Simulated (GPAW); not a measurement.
# AgO (C2/c): the Ag L₃ absorption edge, part 2 of 2

How does the Ag L₃ edge of AgO (C2/c) move when the bonds are compressed or stretched?

GPAW 26.7.0; X-ray absorption from dipole matrix elements to empty bands, plane-wave PAW LDA.

So far. Step 6 (Spectrum with XCH, Ag atom 1): This run also has another mesh (4×4×4 against 3×4×4), so the 3 % r.m.s. difference can't be laid on the changed setting alone. The highest intensity below 24 eV goes from 21.4 eV (2.05) to 22.4 eV (2.01). Step 8 (Spectrum with XCH, Ag atom 1): Against the first run the r.m.s. difference is 2 %. The highest intensity below 24 eV goes from 21.4 eV (2.05) to 21.0 eV (2.07).

### 10. Spectrum with XCH, Ag atom 1

Changed against the first core-hole run: volume scale from 1 to 1.06; the field's mesh follows (3×4×4 to 3×3×3).

Input file xas.py:

```python
import numpy as np
from ase import Atoms
from ase.parallel import parprint, paropen
from gpaw import GPAW, PW, FermiDirac, Mixer, MixerDif, setup_paths
from gpaw.test import gen
setup_paths.insert(0, '.')
gen('Ag', name='fch2p', xcname='LDA', corehole=(2, 1, 1), write_xml=True)
from gpaw.mpi import world
world.barrier()

atoms = Atoms('Ag6O6',
    cell=[[-1.68478617, 0, 5.34345907],
     [5.96677424, 0, 0],
     [2.98338712, 5.31932009, 0]],
    scaled_positions=[[0.5, 0.33333333, 0.83333333],
     [0.5, 0.66666667, 0.16666667],
     [0.5, 0, 0.5],
     [0, 0.16666667, 0.16666667],
     [0, 0.5, 0.5],
     [0, 0.83333333, 0.83333333],
     [0.75, 0.36133333, 0.27733333],
     [0.75, 0.69466667, 0.61066667],
     [0.75, 0.028, 0.944],
     [0.25, 0.63866667, 0.72266667],
     [0.25, 0.972, 0.056],
     [0.25, 0.30533333, 0.38933333]],
    pbc=True)
atoms.calc = calc = GPAW(legacy_gpaw=True, mode=PW(500), xc='LDA', setups={0: 'fch2p'},
    kpts={'size': (3, 3, 3), 'gamma': True}, occupations=FermiDirac(0.1),
    charge=-1, mixer=Mixer(0.1, 5, 50), maxiter=150,
    convergence={'density': 0.0001}, txt='scf.txt')
energy = atoms.get_potential_energy() + calc.get_reference_energy()
ef = calc.get_fermi_level()
out = dict(energy=energy, fermi=ef, forces=atoms.get_forces().tolist())
parprint(f'all-electron energy {energy:.4f} eV, Fermi level {ef:.4f} eV')
ev = np.array([[calc.get_eigenvalues(k, s) for k in range(len(calc.get_ibz_k_points()))] for s in range(calc.get_number_of_spins())])
out['homo'], out['lumo'], out['counts'] = ev[ev < ef].max(), ev[ev > ef].min(), sorted(set((ev < ef).sum((0, 2)).tolist()))
out['filled'] = (ev[:, 0] < ef).sum(1).tolist()

from ase.units import Ha
from gpaw.xas import dipole_matrix_elements
nb = int(calc.get_number_of_electrons() / 2) + 104
top, nb = nb, nb + 8 + nb // 12
nscf = calc.fixed_density(kpts={'size': (3, 4, 4), 'gamma': True}, nbands=nb,
    convergence={'bands': top, 'eigenstates': 1e-5}, maxiter=60, txt='nscf.txt')
cell = atoms.cell.array
ops = [cell.T @ U.T @ np.linalg.inv(cell.T) for U in nscf.wfs.kd.symmetry.op_scc]
E = np.arange(-6, 34, 0.1)
fwhm = np.interp(E, [4, 25], [2.4, 3.5])
Y, X, zero, highest = 0, 0, 1e9, 1e9
for spin in range(nscf.get_number_of_spins()):
    wfs = nscf.wfs
    A = dipole_matrix_elements(wfs.setups[0])
    eps = np.zeros((wfs.kd.nibzkpts, nb))
    d = np.zeros((3, A.shape[1], wfs.kd.nibzkpts, nb), complex)
    for kpt in wfs.kpt_u:
        if kpt.s == spin and 0 in kpt.P_ani:
            eps[kpt.k] = kpt.eps_n * Ha
            d[:, :, kpt.k] = (kpt.weight * wfs.nspins / 2) ** 0.5 * np.inner(A, kpt.P_ani[0])
    world.sum(eps)
    world.sum(d)
    T = np.einsum('amkn,bmkn->abkn', d, d.conj()).real
    T = sum(np.einsum('ai,ijkn,bj->abkn', R, T, R) for R in ops) / len(ops)
    empty = eps > ef
    zero, highest = min(zero, eps[empty].min()), min(highest, eps[:, top - 1].min())
    lines = [(eps, T, empty)] if spin == 0 else lines + [(eps, T, empty)]
for eps, T, empty in lines:
    f = np.einsum('aakn->akn', T).reshape(3, -1)
    x = eps.ravel() - zero
    w = np.interp(x, E, fwhm) / 2.35482
    g = np.exp(-0.5 * ((E[:, None] - x) / w) ** 2) / (w * (2 * np.pi) ** 0.5)
    Y = Y + (f * empty.ravel()) @ g.T
    X = X + (f * ~empty.ravel()) @ g.T
out.update(E=E.round(2).tolist(), xas=Y.tolist(), xes=X.tolist(), zero=zero, valid=highest - zero, nk=len(eps), nb=nb)
for i in range(0, len(E), 10):
    parprint(f'{E[i]:7.2f}', *(f'{v:10.3e}' for v in Y[:, i]))
import json
with paropen('out.json', 'w') as f:
    json.dump(out, f)
```

Command:

```bash
OMP_NUM_THREADS=1 mpirun -n 2 gpaw python xas.py
```

Run time: 5.5 min. Hardware: 2 MPI ranks of Arm Neoverse V1, shared host; peak memory 0.61 GiB.

```
E (eV)  first run  this run
  -2.0       0.04      0.04
  -1.0       0.23      0.21
   0.0       0.50      0.43
   1.0       0.48      0.43
   2.0       0.40      0.39
   3.0       0.51      0.51
   4.0       0.66      0.65
   5.0       0.77      0.74
   6.0       0.85      0.79
   7.0       0.83      0.73
   8.0       0.76      0.68
   9.0       0.75      0.70
  10.0       0.80      0.75
  11.0       0.80      0.77
  12.0       0.83      0.82
  13.0       0.93      0.95
  14.0       1.06      1.11
  15.0       1.24      1.33
  16.0       1.48      1.59
  17.0       1.71      1.82
  18.0       1.90      1.98
  19.0       2.00      2.05
  20.0       2.04      2.07
  21.0       2.05      2.08
  22.0       2.05      2.04
  23.0       1.99      1.94
  24.0       1.86      1.81
  25.0       1.73      1.70
  26.0       1.64      1.65
  27.0       1.60      1.62
  28.0       1.59      1.60
  29.0       1.57      1.59
  30.0       1.57      1.63
  31.0       1.60      1.72
  32.0       1.69      1.82
```

Against the first run the r.m.s. difference is 4 %. The highest intensity below 24 eV goes from 21.4 eV (2.05) to 20.8 eV (2.08).

The photon energy of the zero moves by -0.13 eV.

### 11. The volumes side by side

```
volume  nearest distance (Å)  shift of the zero (eV)  maximum 1 (eV above own zero)  maximum 2 (eV above own zero)  maximum 3 (eV above own zero)
  0.97                 2.021                   +0.08                            0.4                            6.6                           22.4
     1                 2.042                   +0.00                            0.4                            6.4                           21.4
  1.03                 2.062                   -0.06                            0.4                            6.2                           21.0
  1.06                 2.082                   -0.13                            0.4                            6.0                           20.8
```

The curves, each shifted by its zero's change so that they share one photon-energy axis, counted from the zero at V × 1:

```
E (eV)  V × 0.97  V × 1  V × 1.03  V × 1.06
  -2.0      0.05   0.04      0.05      0.05
  -1.0      0.25   0.23      0.23      0.24
   0.0      0.54   0.50      0.46      0.45
   1.0      0.53   0.48      0.44      0.42
   2.0      0.41   0.40      0.40      0.40
   3.0      0.50   0.51      0.52      0.53
   4.0      0.66   0.66      0.66      0.66
   5.0      0.77   0.77      0.76      0.75
   6.0      0.87   0.85      0.82      0.78
   7.0      0.88   0.83      0.78      0.72
   8.0      0.82   0.76      0.71      0.67
   9.0      0.78   0.75      0.73      0.71
  10.0      0.79   0.80      0.77      0.75
  11.0      0.82   0.80      0.78      0.77
  12.0      0.86   0.83      0.83      0.83
  13.0      0.92   0.93      0.95      0.97
  14.0      1.01   1.06      1.10      1.14
  15.0      1.17   1.24      1.30      1.36
  16.0      1.41   1.48      1.55      1.62
  17.0      1.64   1.71      1.78      1.85
  18.0      1.84   1.90      1.95      2.00
  19.0      1.96   2.00      2.03      2.06
  20.0      2.00   2.04      2.06      2.08
  21.0      1.99   2.05      2.07      2.08
  22.0      2.01   2.05      2.04      2.03
  23.0      2.00   1.99      1.95      1.92
  24.0      1.91   1.86      1.82      1.79
  25.0      1.76   1.73      1.70      1.69
  26.0      1.64   1.64      1.64      1.65
  27.0      1.57   1.60      1.61      1.62
  28.0      1.56   1.59      1.59      1.60
  29.0      1.55   1.57      1.58      1.59
  30.0      1.55   1.57      1.59      1.64
  31.0      1.57   1.60      1.66      1.74
  32.0      1.63   1.69      1.77      1.83
```

### 12. What came out

```
absorber and edge             : Ag L₃, atom 1 of the ground-state input (counted from 1)
surroundings                  : 2 O at 2.04 Å and 2 O at 2.36 Å (distorted square planar, site symmetry -1)
highest intensity below 24 eV : 21.4 eV above the zero, height 2.05
```

In words: From V × 0.97 to V × 1.06 the nearest distance grows by 0.061 Å and the zero moves by -0.21 eV. Above their own zero, the maxima move from 0.4 to 0.4 eV, from 6.6 to 6.0 eV and from 22.4 to 20.8 eV. The one highest in energy moves most, in the direction that the rule ΔE·R² ≈ constant for scattering resonances gives. The meshes differ between volumes, which adds to the changes. The Ag L₃ edge of atom 1, with 2 O at 2.04 Å and 2 O at 2.36 Å (distorted square planar, site symmetry -1), has its highest intensity of the first 24 eV at 21.4 eV above the zero, 2.1 times the mean level of the first 20 eV (Gaussian full width 2.4 eV up to 4 eV, rising linearly to 3.5 eV at 25 eV). At the Ag L₃ edge of atom 1 polarisation matters most near 4.0 eV, where the curves differ by 0.5 on this scale. Only the L₃ part is meant: spin–orbit coupling of the core level isn't computed and the L₂ copy isn't added. The script folds with a Gaussian, whereas the core hole's own line is a Lorentzian, so the onset is too steep and the first peak too high. The unit cell's mesh shows no gap over 0.35 eV. That is right for a metallic compound; for a small-gap or correlated insulator it would be the fault of the functional or of the assumed magnetic order, and the hole would be screened too well. The holes are only 5.5 Å apart, so the shape is probably not converged with cell size; no larger cell was run here. The mesh is coarse (0.40 Å⁻¹ between points), so small maxima may be mesh ripples. Lifetime broadening is put in by hand, and intensities beyond about 20 eV depend on it and on the partial waves. The structure is a published determination, not relaxed.

[Logs are printed without paths, hosts, clocks, repeated set-up lines and the standing remarks that a program may print on its own settings, such as how far it seeks lower states.]

[Hosts, paths, dates, database ids (printed as entryN), source tags and the programs' standing remarks are cut or masked in the printed files.]

[Lists of maxima count a maximum above −3 eV only where it reaches 4 % of the highest in the window and stands out from its surroundings by 2 % of it (1.5 % where it reaches 55 %); shoulders and weaker maxima are passed over, and of the rest the first, up to two pre-edge ones and the few strongest are named.]
